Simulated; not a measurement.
# Tc of MoP (P-6m2) from its phonons, part 2 of 2

Each step names its level of theory.

So far, log mean phonon energy ħω_log (meV): step 2 (electron–phonon run: the database cell, unrelaxed) 27.8.

**3. Resistivity: PseudoDojo files**

Another set of potentials is tried, at its own relaxed cell, which can differ from that of the runs before.

This step: DFT PBE, scalar-relativistic, plane waves, PseudoDojo norm-conserving pseudopotentials.

Contents of input.yaml:

```yaml
crystal:
  lattice:
    - [3.2422934634, 0.0, 0.0]
    - [-1.6211467317, 2.8079085058, 0.0]
    - [0.0, 0.0, 3.195042073]
  atoms:
    - { symbol: Mo, position: [0.0, 0.0, 0.0] }
    - { symbol: P, position: [0.3333333333, 0.6666666667, 0.5] }
kpoints:
  mp_grid: { grid: [9, 9, 8] }
hamiltonian:
  xc: pbe
  pseudopotentials: { kind: nc, accuracy: standard }
scf:
  occupations: { method: methfessel_paxton, width: 0.2 }
output:
  eigenvalues: true
phonons:
  method: dfpt
  qmesh: [3, 3, 2]
  temperatures: { t_max: 1000, t_step: 50 }
  qpath:
    path:
      - [[0.0, 0.0, 0.0], [0.5, 0.0, 0.0], [0.33333333, 0.33333333, 0.0], [0.0, 0.0, 0.0], [0.0, 0.0, 0.5], [0.5, 0.0, 0.5], [0.33333333, 0.33333333, 0.5], [0.0, 0.0, 0.5]]
      - [[0.5, 0.0, 0.5], [0.5, 0.0, 0.0]]
      - [[0.33333333, 0.33333333, 0.5], [0.33333333, 0.33333333, 0.0]]
    npoints: 10
  electrical_resistivity:
    mesh: [12, 12, 12]
    temperatures: [20.0, 50.0, 80.0, 100.0, 150.0, 200.0, 273.0, 300.0, 400.0, 500.0, 600.0, 800.0]
  superconductivity: { mesh: [12, 12, 12], eliashberg_equations: false }
```

Run with:

```sh
dft run input.yaml --threads 4 --pin off --max-ram 10240MiB --backend cpu --events-out ev --progress --plain --runs-dir out
```

Numbers of over 12 decimals in the logs are rounded to 6 here.

Log:

```text
[...]
Crystal: 2 atoms, lattice volume = 29.088 Å³
Basis set: ecut = 1088.45545 eV, 2411 PW (Γ), exchange–correlation on 72×72×72 points (8 copies of the dense FFT grid, shifted against one another)
Bands: 14, of which v1, the nominal top of the filled ones, is band 10 counted from 1 (9 counted from 0)
Symmetry: 12 space group operations
k-points: 60 of 648 (time reversal used)
[...]
SCF iter   1: F=—  HF=-2103.117727 eV  |F-HF|=—  |Δ(HF+E_count)|=         —  Δρ=9.62e-2  dr2=3.78e0  ethr=3.10e-3  ⟨swp⟩=6.2  Hψ=5414  notcnv=0
[...]
SCF iter   9: F=-2102.173439 eV  HF=-2102.173439 eV  |F-HF|=4.55e-13  |Δ(HF+E_count)|=  4.91e-11  S|Δr|=    0.00e0  Δρ=9.30e-8  dr2=7.52e-13  ethr=1.00e-12  ⟨swp⟩=10.6  Hψ=5605  notcnv=0
SCF 1 converged in 9 iterations: F = -2102.173439 eV  dr2 = 7.52e-13
[...]
NSCF: frozen V_eff on 60 k-points
WARN: eigensolver did not converge in 15 slots of this pass, the one above among them; of largest residual over every band (k=29): 1 band(s) unlocked (lowest unlocked band 13, counted from 0; max residual 2.45e-2 eV among the unlocked bands, 2.45e-2 eV over every band); of lowest unlocked band (k=9): band 13
[...]
SCF iter   1: F=—  HF=-2103.117727 eV  |F-HF|=—  |Δ(HF+E_count)|=         —  Δρ=9.62e-2  dr2=3.78e0  ethr=3.10e-3  ⟨swp⟩=6.2  Hψ=5414  notcnv=0
[...]
SCF iter   9: F=-2102.173439 eV  HF=-2102.173439 eV  |F-HF|=4.55e-13  |Δ(HF+E_count)|=  4.91e-11  S|Δr|=    0.00e0  Δρ=9.29e-8  dr2=7.57e-13  ethr=1.00e-12  ⟨swp⟩=3.6  Hψ=2296  notcnv=0
SCF 2 converged in 9 iterations: F = -2102.173439 eV  dr2 = 7.57e-13
[...]
SCF converged after 9 iterations
[...]
Free energy (F): -2102.173439 eV
[...]
Internal energy: -2102.170363 eV  (E = F + TS)
E sigma→0 (E₀):  -2102.172670 eV
Entropy (-TS):   -0.003076 eV (-1.538 meV/atom)
Fermi energy:    17.130967 eV
[...]
--- Band table (eV; the first three rows and the last of 60) ---
  k-point 0: bands = [... 6 lower, 13.8368, 13.8368, 16.4545, 17.3958, 17.3958, 21.1912, 21.1912, 22.6036]
  k-point 1: bands = [... 6 lower, 13.9529, 13.9529, 16.3864, 16.8260, 16.8260, 21.5644, 21.5644, 22.8214]
  k-point 2: bands = [... 6 lower, 14.2398, 14.2398, 15.9245, 15.9245, 16.8443, 21.3287, 21.3287, 23.3744]
  k-point 59: bands = [... 6 lower, 11.4586, 13.9033, 15.8448, 18.6426, 20.3130, 21.2396, 21.3705, 22.0014]
[...]
ASR residual: 9.755e-5 → 0.000e0 eV/Å²; symmetrization residual: 2.901e-7 eV/Å²
  ASR residual per site (eV/Å²): 9.75e-5 2.46e-5
  Γ frequencies (cm⁻¹): 0.00 0.00 0.00 391.36 398.41 398.41
--- Phonons (arbitrary-q DFPT): 6 irreducible q on the 3×3×2 mesh ---
[...]
interpolated dispersion: 93 rows × 6 modes
[...]
--- Electrical resistivity: potentials and phonons of a 3×3×2 supercell ---
[...]
at the Fermi level of each mesh (of a tensor a third of its trace):
[...]
12×12×12                     0.3996              5.3592    0.2709    0.3198          27.401
          6×6×6                     0.3876              4.9072    0.2383    0.3002          27.189
          3×3×3                     0.6771              4.9413    0.3357    0.4398          28.380
  resistivity on the deck's mesh, µΩ·cm:
[...]
20.00     7.7796e-4              no     7.2759e-4     7.2758e-4     8.7872e-4       1.7921e-3         1.6180e-3
     50.00     1.6336e-1              no     1.8439e-1     1.8439e-1     1.2131e-1       2.9043e-1         1.7361e-1
     80.00     9.1907e-1              no      1.0598e0      1.0598e0     6.3755e-1        1.2795e0         9.0565e-1
    100.00      1.7089e0              no      1.9717e0      1.9717e0      1.1832e0        2.1643e0          1.6464e0
    150.00      4.1404e0              no      4.7394e0      4.7394e0      2.9424e0        4.6763e0          3.9131e0
    200.00      6.7518e0              no      7.6677e0      7.6678e0      4.9199e0        7.2968e0          6.3602e0
    273.00      1.0507e1              no      1.1846e1      1.1846e1      7.8289e0        1.1081e1          9.8955e0
    300.00      1.1863e1              no      1.3351e1      1.3351e1      8.8889e0        1.2458e1          1.1175e1
    400.00      1.6770e1              no      1.8781e1      1.8781e1      1.2749e1        1.7473e1          1.5807e1
    500.00      2.1550e1              no      2.4048e1      2.4048e1      1.6552e1        2.2391e1          2.0320e1
    600.00      2.6249e1              no      2.9201e1      2.9201e1      2.0346e1        2.7249e1          2.4761e1
    800.00      3.5517e1              no      3.9277e1      3.9277e1      2.7998e1        3.6857e1          3.3526e1
[...]
vibrations of 18 cells: unjudged by the run; compare a larger repeat
[...]
--- Superconductivity: potentials and phonons of a 3×3×2 supercell ---
[...]
mesh         λ    ħω_log (meV)  μ* declared at (meV)
       12×12×12    0.2709          27.401               32.267
          6×6×6    0.2383          27.189               31.840
          3×3×3    0.3357          28.380               32.846
  λ by the species' shares of the modes' patterns: Mo 0.1721, P 0.0989
[...]
0.08      0.155         0.156             -             -             -             -              -
      0.10      0.050         0.050             -             -             -             -              -
      0.12      0.011         0.011             -             -             -             -              -
      0.13      0.004         0.004             -             -             -             -              -
      0.14      0.001         0.001             -             -             -             -              -
      0.16      0.000         0.000             -             -             -             -              -
      0.20      0.000         0.000             -             -             -             -              -
[...]
vibrations of 18 cells: unjudged by the run; compare a larger repeat
[...]
```

Wall time 3.6 min (4 threads of Arm Neoverse V2, shared host); peak memory 1.1 GiB; 14 min of CPU time.

This step gave:

| Property | Result |
| --- | --- |
| volume per atom | 14.54 Å³ |
| zero point energy | 0.1038 eV/cell |
| highest frequency, solved or plainly interpolated | 433.3 cm⁻¹ |
| Debye temperature (second moment) | 552 K |
| resistivity at 300 K | 11.86 μΩ cm, mean of the axes |
| coupling constant λ | 0.2709 |
| density of states at the Fermi level | 0.3996 states/eV a spin and cell |
| log mean phonon energy ħω_log | 27.4 meV |
| transport coupling constant λ_tr | 0.3142, 0.3142, 0.3308 (xx, yy, zz) |
| Drude plasma energy | 4.981, 4.981, 6.045 eV (xx, yy, zz) |
| resistivity times mean free path | 13.05, 13.05, 8.985 × 10⁻¹⁶ Ω m² (xx, yy, zz) |
| second-moment phonon energy ħω₂ | 32.27 meV |
| coupling λ by branch | 0.0923, 0.0542, 0.0396, 0.028, 0.0232, 0.0338 (branches by rank of frequency) |

An empty cell: under 1 mK by a formula, or no transition down to the floor of the Eliashberg search. Transition temperatures:

```tsv
μ*	McMillan Tc (K)	Allen–Dynes Tc (K)
0.08	0.155	0.156
0.1	0.05	0.0504
0.12	0.0108	0.0109
0.13	0.00401	0.00404
0.14	0.0012	0.00121
0.16	-	-
0.2	-	-
```

**4. Coupling and resistivity: finite displacements**

Finite displacements in a supercell are the other road to force constants and couplings; here with the base functional.

This step: DFT PBE, scalar-relativistic, plane waves, PAW.

input.yaml, as its differences from that of step 3:

```diff
@@ -2,5 +2,5 @@
   lattice:
-    - [3.2422934634, 0.0, 0.0]
-    - [-1.6211467317, 2.8079085058, 0.0]
-    - [0.0, 0.0, 3.195042073]
+    - [3.2411872066, 0.0, 0.0]
+    - [-1.6205936033, 2.8069504594, 0.0]
+    - [0.0, 0.0, 3.1941829959]
   atoms:
@@ -12,3 +12,2 @@
   xc: pbe
-  pseudopotentials: { kind: nc, accuracy: standard }
 scf:
@@ -18,4 +17,4 @@
 phonons:
-  method: dfpt
-  qmesh: [3, 3, 2]
+  method: fd
+  supercell: [3, 3, 2]
   temperatures: { t_max: 1000, t_step: 50 }
```

Log:

```text
[...]
Crystal: 36 atoms, lattice volume = 523.084 Å³
Basis set: ecut = 420 eV, 10257 PW (Γ), exchange–correlation on 144×144×90 points (8 copies of the dense FFT grid, shifted against one another)
Bands: 252, of which v1, the nominal top of the filled ones, is band 171 counted from 1 (170 counted from 0)
Symmetry: 216 space group operations
k-points: 9 of 36 (time reversal used)
[...]
SCF iter   1: F=—  HF=-102835.175791 eV  |F-HF|=—  |Δ(HF+E_count)|=         —  Δρ=1.68e-8  dr2=1.35e-12  ethr=1.00e-12  ⟨swp⟩=3.0  Hψ=5373  notcnv=0
[...]
SCF iter   2: F=-102835.175791 eV  HF=-102835.175791 eV  |F-HF|=5.82e-11  |Δ(HF+E_count)|=  2.91e-11  S|Δr|=    0.00e0  Δρ=8.48e-9  dr2=3.21e-13  ethr=1.00e-12  ⟨swp⟩=2.0  Hψ=3832  notcnv=0
SCF 1 converged in 2 iterations: F = -102835.175791 eV  dr2 = 3.21e-13
[...]
Symmetry: 1 space group operations
k-points: 19 of 36 (time reversal used)
iter 1 solved again at ethr=1.16e-8 eV; its pass at ethr=3.10e-3 eV (dr2=3.96e-5 eV) is discarded
[...]
SCF iter   7: F=-102835.175735 eV  HF=-102835.175735 eV  |F-HF|=1.46e-11  |Δ(HF+E_count)|=  2.91e-11  S|Δr|=    0.00e0  Δρ=2.02e-8  dr2=4.56e-12  ethr=1.00e-12  ⟨swp⟩=4.2  Hψ=16838  notcnv=0
SCF 2 converged in 7 iterations: F = -102835.175735 eV  dr2 = 4.56e-12
[...]
Symmetry: 2 space group operations
k-points: 14 of 36 (time reversal used)
[...]
SCF iter   7: F=-102835.175746 eV  HF=-102835.175746 eV  |F-HF|=1.46e-11  |Δ(HF+E_count)|=  4.37e-11  S|Δr|=    0.00e0  Δρ=1.16e-8  dr2=2.25e-12  ethr=1.00e-12  ⟨swp⟩=5.0  Hψ=11505  notcnv=0
SCF 3 converged in 7 iterations: F = -102835.175746 eV  dr2 = 2.25e-12
[...]
SCF iter   4: F=-102835.175746 eV  HF=-102835.175746 eV  |F-HF|=1.46e-11  |Δ(HF+E_count)|=  2.91e-11  S|Δr|=    0.00e0  Δρ=1.30e-8  dr2=1.83e-12  ethr=1.00e-12  ⟨swp⟩=4.1  Hψ=12378  notcnv=0
SCF 4 converged in 4 iterations: F = -102835.175746 eV  dr2 = 1.83e-12
[...]
Crystal: 2 atoms, lattice volume = 29.060 Å³
Basis set: ecut = 420 eV, 575 PW (Γ), exchange–correlation on 48×48×48 points (8 copies of the dense FFT grid, shifted against one another)
Bands: 14, of which v1, the nominal top of the filled ones, is band 10 counted from 1 (9 counted from 0)
Symmetry: 12 space group operations
k-points: 60 of 648 (time reversal used)
[...]
SCF iter   1: F=—  HF=-5713.063494 eV  |F-HF|=—  |Δ(HF+E_count)|=         —  Δρ=6.61e-3  dr2=4.98e-3  ethr=1.77e-3  ⟨swp⟩=5.0  Hψ=4802  notcnv=0
[...]
SCF iter   7: F=-5713.065322 eV  HF=-5713.065322 eV  |F-HF|=1.82e-11  |Δ(HF+E_count)|=  2.67e-10  S|Δr|=    0.00e0  Δρ=3.55e-7  dr2=3.07e-11  ethr=1.00e-12  ⟨swp⟩=3.0  Hψ=1914  notcnv=0
SCF 5 converged in 7 iterations: F = -5713.065322 eV  dr2 = 3.07e-11
[...]
SCF converged after 2 iterations
[...]
Free energy (F): -102835.175791 eV
[...]
Internal energy: -102835.120316 eV  (E = F + TS)
E sigma→0 (E₀):  -102835.161922 eV
Entropy (-TS):   -0.055474 eV (-1.541 meV/atom)
Fermi energy:    17.017796 eV
[...]
--- Band table (eV; the first three rows and the last of 9) ---
  k-point 0: bands = [... 167 lower, 16.7611, 16.7611, 16.9190, 16.9190, 17.2809, 17.2809, 17.3517, 17.3517, ... 77 higher]
  k-point 1: bands = [... 167 lower, 16.8326, 16.8326, 16.8326, 16.8326, 17.2524, 17.2524, 17.2524, 17.2524, ... 77 higher]
  k-point 2: bands = [... 167 lower, 17.0306, 17.0306, 17.0306, 17.0306, 17.0306, 17.0306, 17.0306, 17.0306, ... 77 higher]
  k-point 8: bands = [... 167 lower, 15.9267, 17.4788, 17.4788, 17.4788, 17.4788, 17.4788, 17.4788, 18.2207, ... 77 higher]
--- Phonons: 3 displaced members + reference (amplitude 0.0025 Å, Σ member SCF iterations 18) ---
  symmetry images taken by strict's conditions (phonons.symmetry_images: auto; settled by the scattering of the electrons by the phonons, which is asked for)
  ASR residual: 1.627e-4 → 0.000e0 eV/Å²; symmetrization residual: 6.083e-5 eV/Å²
  largest component of a force at the reference: 7.5e-18 eV/Å
  ASR residual per site (eV/Å²): 1.63e-5 1.63e-4
  Γ frequencies (cm⁻¹): 0.00 0.00 0.00 391.04 398.43 398.43
[...]
--- Electrical resistivity: potentials and phonons of a 3×3×2 supercell ---
[...]
at the Fermi level of each mesh (of a tensor a third of its trace):
[...]
12×12×12                     0.3987              5.3633    0.2714    0.3203          27.430
          6×6×6                     0.3875              4.9115    0.2387    0.3008          27.234
          3×3×3                     0.6742              4.9422    0.3362    0.4404          28.401
  resistivity on the deck's mesh, µΩ·cm:
[...]
20.00     7.7397e-4              no     7.2480e-4     7.2480e-4     8.7231e-4       1.7808e-3         1.6256e-3
     50.00     1.6277e-1              no     1.8370e-1     1.8370e-1     1.2091e-1       2.8941e-1         1.7307e-1
     80.00     9.1720e-1              no      1.0575e0      1.0575e0     6.3669e-1        1.2771e0         9.0393e-1
    100.00      1.7066e0              no      1.9687e0      1.9687e0      1.1825e0        2.1616e0          1.6443e0
    150.00      4.1396e0              no      4.7374e0      4.7374e0      2.9441e0        4.6752e0          3.9119e0
    200.00      6.7549e0              no      7.6693e0      7.6693e0      4.9262e0        7.2989e0          6.3621e0
    273.00      1.0516e1              no      1.1853e1      1.1853e1      7.8423e0        1.1087e1          9.9021e0
    300.00      1.1874e1              no      1.3359e1      1.3359e1      8.9046e0        1.2466e1          1.1183e1
    400.00      1.6786e1              no      1.8794e1      1.8794e1      1.2772e1        1.7484e1          1.5818e1
    500.00      2.1568e1              no      2.4063e1      2.4063e1      1.6579e1        2.2403e1          2.0333e1
    600.00      2.6269e1              no      2.9216e1      2.9216e1      2.0375e1        2.7261e1          2.4774e1
    800.00      3.5541e1              no      3.9294e1      3.9294e1      2.8034e1        3.6869e1          3.3540e1
[...]
vibrations of 18 cells: unjudged by the run; compare a larger repeat
[...]
--- Superconductivity: potentials and phonons of a 3×3×2 supercell ---
[...]
mesh         λ    ħω_log (meV)  μ* declared at (meV)
       12×12×12    0.2714          27.430               32.288
          6×6×6    0.2387          27.234               31.886
          3×3×3    0.3362          28.401               32.858
  λ by the species' shares of the modes' patterns: Mo 0.1722, P 0.0992
[...]
0.08      0.157         0.159             -             -             -             -              -
      0.10      0.051         0.052             -             -             -             -              -
      0.12      0.011         0.011             -             -             -             -              -
      0.13      0.004         0.004             -             -             -             -              -
      0.14      0.001         0.001             -             -             -             -              -
      0.16      0.000         0.000             -             -             -             -              -
      0.20      0.000         0.000             -             -             -             -              -
[...]
vibrations of 18 cells: unjudged by the run; compare a larger repeat
[...]
```

Wall time 3.1 min (4 threads); peak memory 3.9 GiB; 12 min of CPU time.

This step gave:

| Item | Value |
| --- | --- |
| volume per atom | 14.53 Å³ |
| highest frequency, solved or plainly interpolated | 433.5 cm⁻¹ |
| resistivity at 300 K | 11.87 μΩ cm, mean of the axes |
| coupling constant λ | 0.2714 |
| density of states at the Fermi level | 0.3987 states/eV a spin and cell |
| log mean phonon energy ħω_log | 27.43 meV |
| transport coupling constant λ_tr | 0.3147, 0.3147, 0.3315 (xx, yy, zz) |
| Drude plasma energy | 4.985, 4.985, 6.049 eV (xx, yy, zz) |
| resistivity times mean free path | 13.05, 13.05, 8.986 × 10⁻¹⁶ Ω m² (xx, yy, zz) |
| second-moment phonon energy ħω₂ | 32.29 meV |
| coupling λ by branch | 0.0924, 0.0542, 0.0396, 0.0281, 0.0233, 0.0339 (branches by rank of frequency) |

An empty cell: under 1 mK by a formula, or no transition down to the floor of the Eliashberg search. Transition temperatures:

```tsv
μ*	McMillan Tc (K)	Allen–Dynes Tc (K)
0.08	0.157	0.159
0.1	0.0511	0.0516
0.12	0.0112	0.0112
0.13	0.00416	0.0042
0.14	0.00126	0.00127
0.16	-	-
0.2	-	-
```

The Eliashberg function α²F by phonon energy; read off at these points:

```tsv
phonon energy (meV)	α²F	α²F tr
0.2	0	0
1.5	0	0
3.1	0	0
4.4	2.0e-4	0
6.1	8.0e-4	2.0e-4
7.3	0.0014	4.0e-4
9.0	0.0029	0.0014
10.3	0.0045	0.0028
11.5	0.0069	0.005
13.2	0.0126	0.0104
14.5	0.0204	0.0183
16.2	0.0448	0.0441
17.4	0.0638	0.0679
19.1	0.103	0.123
20.4	0.226	0.308
20.8	0.292	0.420
21.6	0.249	0.345
23.3	0.133	0.173
24.1	0.229	0.304
24.6	0.174	0.233
26.2	0.197	0.285
27.5	0.133	0.171
29.2	0.055	0.0693
30.4	0.0256	0.0293
32.1	0.0037	0.0047
33.4	0.003	0.0023
34.6	1.0e-4	1.0e-4
36.3	0	0
37.6	0.0015	0.001
39.3	0.0096	0.0064
40.5	0.0227	0.0198
42.2	0.118	0.123
43.5	0.157	0.163
43.9	0.205	0.225
44.7	0.180	0.184
45.6	0.366	0.455
46.4	0.159	0.185
47.7	0.0955	0.101
49.3	0.123	0.145
50.2	0.287	0.312
50.6	0.232	0.201
52.3	0.160	0.093
53.5	0.0131	0.0082
```

The Eliashberg function α²F has structure finer than the step of the table below, so its rows give means over 2 meV, whole bins alone (the curve runs from 0.21 to 53.5 meV). Peaks (meV: height): α²F 20.8: 0.292, 24.1: 0.229, 26.2: 0.197, 29.6: 0.110, 45.6: 0.366, 50.2: 0.287; Mo 20.8: 0.247, 24.1: 0.206, 26.2: 0.192, 29.6: 0.0924, 45.6: 0.0541, 50.2: 0.0486; P 20.8: 0.0456, 45.6: 0.312, 50.2: 0.238.

Eliashberg function α²F against phonon energy; means over each step:

```tsv
phonon energy (meV)	α²F	Mo	P
2	0	0	0
4	1.6e-4	1.2e-4	1.9e-5
6	8.1e-4	6.1e-4	1.9e-4
8	0.00192	0.00146	4.6e-4
10	0.00418	0.00321	9.9e-4
12	0.00840	0.00643	0.00197
14	0.0174	0.0134	0.00401
16	0.0410	0.0318	0.00917
18	0.0761	0.0604	0.0157
20	0.180	0.149	0.0307
22	0.214	0.182	0.0314
24	0.168	0.151	0.0167
26	0.140	0.136	0.00435
28	0.114	0.112	0.00223
30	0.0516	0.0448	0.00681
32	0.00475	0.00399	7.7e-4
34	0.00139	0.00117	1.9e-4
36	8.1e-5	1.5e-6	8.0e-5
38	0.00326	2.3e-4	0.00305
40	0.0177	0.00141	0.0162
42	0.0943	0.00757	0.0867
44	0.180	0.0216	0.159
46	0.220	0.0348	0.186
48	0.103	0.0196	0.0837
50	0.205	0.0320	0.173
52	0.163	0.0125	0.151
```

**5. Summary of results**

| Quantity | Value |
| --- | --- |
| meshes | supercell 3×3×2, k 9×9×8, scattering 12×12×12 |
| coupling constant λ | 0.271 |
| log mean phonon energy ħω_log | 27.4 meV |
| Allen–Dynes Tc at μ* = 0.1 | 0.0516 K |
| Allen–Dynes Tc at μ* = 0.13 | 0.0042 K |

**Reading.** In the last run (PBE, finite displacements, supercell 3×3×2, k 9×9×8, scattering 12×12×12), with λ = 0.27 and ħω_log = 27.4 meV, Tc at μ* = 0.13 is 0.0042 K by McMillan's formula and 0.0042 K by Allen and Dynes's. The Allen–Dynes value of 0.052 K at μ* = 0.10 falls under a millikelvin at 0.16. By the run's own test λ is not converged in the fine mesh: it moves by 12 % between the two finest. The run's transport test calls it not converged in the mesh; ρ(300 K) moves by 65 % in the component that moves most. These meshes are coarse. Over the runs, λ takes the values 0.268, 0.271 and 0.271, in the order shown. μ* is a typed number, phonons are harmonic, and spin fluctuations are left out; at μ* = 0.13 McMillan's formula turns 1 % in λ into about 21 % in Tc.

[Logs are printed without paths, hosts, clocks, repeated set-up lines and the standing remarks that a program may print on its own settings, such as how far it seeks lower states.]

[Hosts, paths, dates, database ids (printed as entryN), source tags and the programs' standing remarks are cut or masked in the printed files.]
